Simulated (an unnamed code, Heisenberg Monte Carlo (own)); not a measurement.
# Cobalt: the spin model worked by hand

Task: from a short table of exchange couplings for Cobalt, derive the molecular field and what follows from it.

Method: PBEsol; plane-wave spin-polarised DFT, collinear, default PAW files, exchange couplings from one run's states, in the unnamed code.

In doubt: warnings of the run leave room for a lower electronic state (unnamed code), so energies may not be the lowest and differences between runs may mislead; couplings from runs with rigid moments are approximate, which bears on exchange couplings and what follows from them.

## 1. Set-up

It takes space group P6_3/mmc (No. 194, hexagonal). The conventional cell has a = 2.507 Å, b = 2.507 Å, c = 4.070 Å, α = 90.00°, β = 90.00°, γ = 120.00°. Co has 12 Co at 2.50 to 2.51 Å nearest.

## 2. Given

input.yaml

```yaml
crystal:
  lattice:
    - [2.5074, 0.0, 0.0]
    - [-1.2537, 2.1714720974, 0.0]
    - [0.0, 0.0, 4.0699]
  atoms:
    - { symbol: Co, position: [0.3333333333, 0.6666666667, 0.25], spin: 1.7 }
    - { symbol: Co, position: [0.6666666667, 0.3333333333, 0.75], spin: 1.7 }
magnetization:
  spin_polarized: true
kpoints:
  mp_grid: { grid: [18, 18, 10] }
  band_path:
    path:
      - [0.0, 0.0, 0.0]
      - [0.5, 0.0, 0.0]
      - [0.3333333333, 0.3333333333, 0.0]
      - [0.0, 0.0, 0.0]
      - [0.0, 0.0, 0.5]
      - [0.5, 0.0, 0.5]
      - [0.3333333333, 0.3333333333, 0.5]
    npoints: 11
hamiltonian:
  xc: pbesol
scf:
  occupations: { method: fermi_dirac, width: 0.15 }
  lower_state_search: "off"
output:
  write_bands: true
  eigenstates:
    nscf_kmesh: { grid: [18, 18, 10] }
    top_band: c34
    exchange_couplings: { magnetic: [{ species: Co }], moments: constrained }
checkpoint:
  read: ground.run
```

Launch:

```
dft run input.yaml --threads 2 --pin off --max-ram 5120MiB --backend cpu --events-out ev --progress --plain --runs-dir out
```

Numbers of over 12 decimals in the logs are rounded to 6 here.

The program printed:

```text
[...]
k-point 0 ↑: bands = [... 13 lower, 15.8035, 15.8035, 16.1572, 16.1572, 17.2286, 17.2286, 17.7834, 24.0977, ... 2 higher]
  k-point 1 ↑: bands = [... 13 lower, 15.7768, 15.7768, 16.2192, 16.2192, 17.2234, 17.2234, 17.3854, 24.6956, ... 2 higher]
  k-point 2 ↑: bands = [... 13 lower, 15.7051, 15.7051, 16.3706, 16.3706, 16.5446, 17.2016, 17.2016, 26.1634, ... 2 higher]
  k-point 221 ↓: bands = [... 13 lower, 16.3332, 17.8803, 17.8803, 19.1252, 19.1252, 24.2329, 24.2329, 25.9092, ... 2 higher]
[key lines of the parts left out:]
SCF converged after 2 iterations
Magnetization: 3.2134 μB (18.6067 up, 15.3933 down)
Free energy (F): -10185.991026 eV
Fermi energy:    18.064088 eV
```

It took 27 min on 2 threads of Arm Neoverse V1, shared host; peak memory 1.5 GiB.

This run about the ferromagnetic state, at constrained moments, gave the couplings below. The convention is E = −Σ J_ij e_i·e_j over ordered pairs of unit vectors, so every pair counts twice and J > 0 favours parallel moments. The Co atoms that carry the moments see the same couplings, so one of them stands for all; s is +1 for neighbours whose moment is parallel in this state and −1 for opposed ones.

```
distance (Å)  neighbours z   s   J (meV)
        2.50             6  +1      17.1
        2.51             6  +1      16.2
        3.54             6  +1      1.55
        4.07             2  +1       3.9
        4.34            12  +1     0.979
        4.34             6  +1       1.3
        4.78            12  +1        -1
        5.01             6  +1        -2
        5.60            12  +1     0.223
        5.95            12  +1  -0.00557
        6.14             6  +1     0.366
        6.27             6  +1    -0.011
        6.46            12  +1    0.0783
        6.63            12  +1    -0.297
        6.63            12  +1    -0.392
```

Shells beyond 6.63 Å are left out: from this cut on the running sum stays, over the next shells, within 2.5 % of the sum out to 7.9 Å, so closeness to the program's value is partly built in; the exercise shows the formula.

## 3. The molecular field

Replace the neighbours of one spin by their thermal mean, ⟨e_j⟩ = s_j m ẑ. Since each pair enters the energy twice, the spin feels E = −h e_z with h = 2 J₀ m and J₀ = Σ z s J. A classical unit vector in this field has m = L(h/k_BT), and the Langevin function starts as L(x) ≈ x/3. A solution with m ≠ 0 first appears where 2 J₀/(3 k_BT) = 1.

| distance (Å) | z × s × J | term (meV) | running J₀ (meV) | 2 J₀/3k_B (K) |
| --- | --- | --- | --- | --- |
| 2.50 | 6 × (+1) × (17.1) | 103 | 103 | 794 |
| 2.51 | 6 × (+1) × (16.2) | 97.2 | 200 | 1546 |
| 3.54 | 6 × (+1) × (1.55) | 9.3 | 209 | 1618 |
| 4.07 | 2 × (+1) × (3.9) | 7.8 | 217 | 1678 |
| 4.34 | 12 × (+1) × (0.979) | 11.7 | 229 | 1769 |
| 4.34 | 6 × (+1) × (1.3) | 7.80 | 236 | 1829 |
| 4.78 | 12 × (+1) × (-1) | -12 | 224 | 1736 |
| 5.01 | 6 × (+1) × (-2) | -12 | 212 | 1644 |
| 5.60 | 12 × (+1) × (0.223) | 2.68 | 215 | 1664 |
| 5.95 | 12 × (+1) × (-0.00557) | -0.0668 | 215 | 1664 |
| 6.14 | 6 × (+1) × (0.366) | 2.20 | 217 | 1681 |
| 6.27 | 6 × (+1) × (-0.011) | -0.066 | 217 | 1680 |
| 6.46 | 12 × (+1) × (0.0783) | 0.940 | 218 | 1688 |
| 6.63 | 12 × (+1) × (-0.297) | -3.56 | 215 | 1660 |
| 6.63 | 12 × (+1) × (-0.392) | -4.70 | 210 | 1624 |

With k_B = 0.08617 meV/K: T = 2 × 209.9 / (3 × 0.08617) = 1624 K. The program, summing all shells, gives 1650 K.

## 4. A check against total energies

The energy of a collinear order is −Σ z s J a spin, with the signs s of that order. Summed by program over every pair out to 7.9 Å, against the free energies of self-consistent runs at a smearing of 0.15 eV (meV a magnetic atom, above «ferro ++»; q in fractions of the reciprocal vectors of the smallest cell):

| typed order | from the couplings | self-consistent | largest moment (μB) |
| --- | --- | --- | --- |
| antiferro q=(0,0,1/2) +−+− | 116 | 104 | 1.40 |

## 5. Summary of results

```yaml
j0_from_the_table: 210 meV
mean_field_temperature_by_hand: 1624 K
mean_field_temperature_of_the_program: 1650 K
```

The table gives J₀ = 210 meV and a mean-field temperature of 1624 K, 1.6 % from the program's value. Summed by distance, the neighbours at 2.50 Å support the order most, with 103 meV. The negative terms, 6 of 15, work against the order and lower J₀ by 32.4 meV together. The couplings miss the energies of the other orders by up to 12 %; leaving out the last 1 Å of pairs moves the sums by up to 0.151 meV. Fluctuations lower the estimate: 1237 K by Tyablikov, 1236 K by Monte Carlo (own code), smoothed heat-capacity peak and 1374 K by its susceptibility peak, against 1650 K in mean field.

**Limits.** In sibling runs with other settings (the kind of rotation; 1 of 1 at rigid moments) this order has 1444 K in mean field. This exercise is set only for crystals whose listed pairs give the program's mean-field value within 4 %, so that agreement is no test of the method. Temperatures are for classical spins of fixed length. Moments collapsed or turned in other starts, so a Heisenberg model is a rough guide here. The cell is a database entry; whether it is the phase that this substance takes at low temperature was not checked, so the results belong to this structure alone. The program's own search for lower states was off in the run that this rests on.

[Logs and program files are shortened in this print: banners, set-up blocks, solver, clock and traceback lines can be left out without a mark of their own.]

[Logs are printed without paths, hosts, clocks, repeated set-up lines and the standing remarks that a program may print on its own settings, such as how far it seeks lower states.]

[Hosts, paths, dates, database ids (printed as entryN), source tags and the programs' standing remarks are cut or masked in the printed files.]

[Where a cell is said to come from a database of computed structures, the database is the Materials Project.]
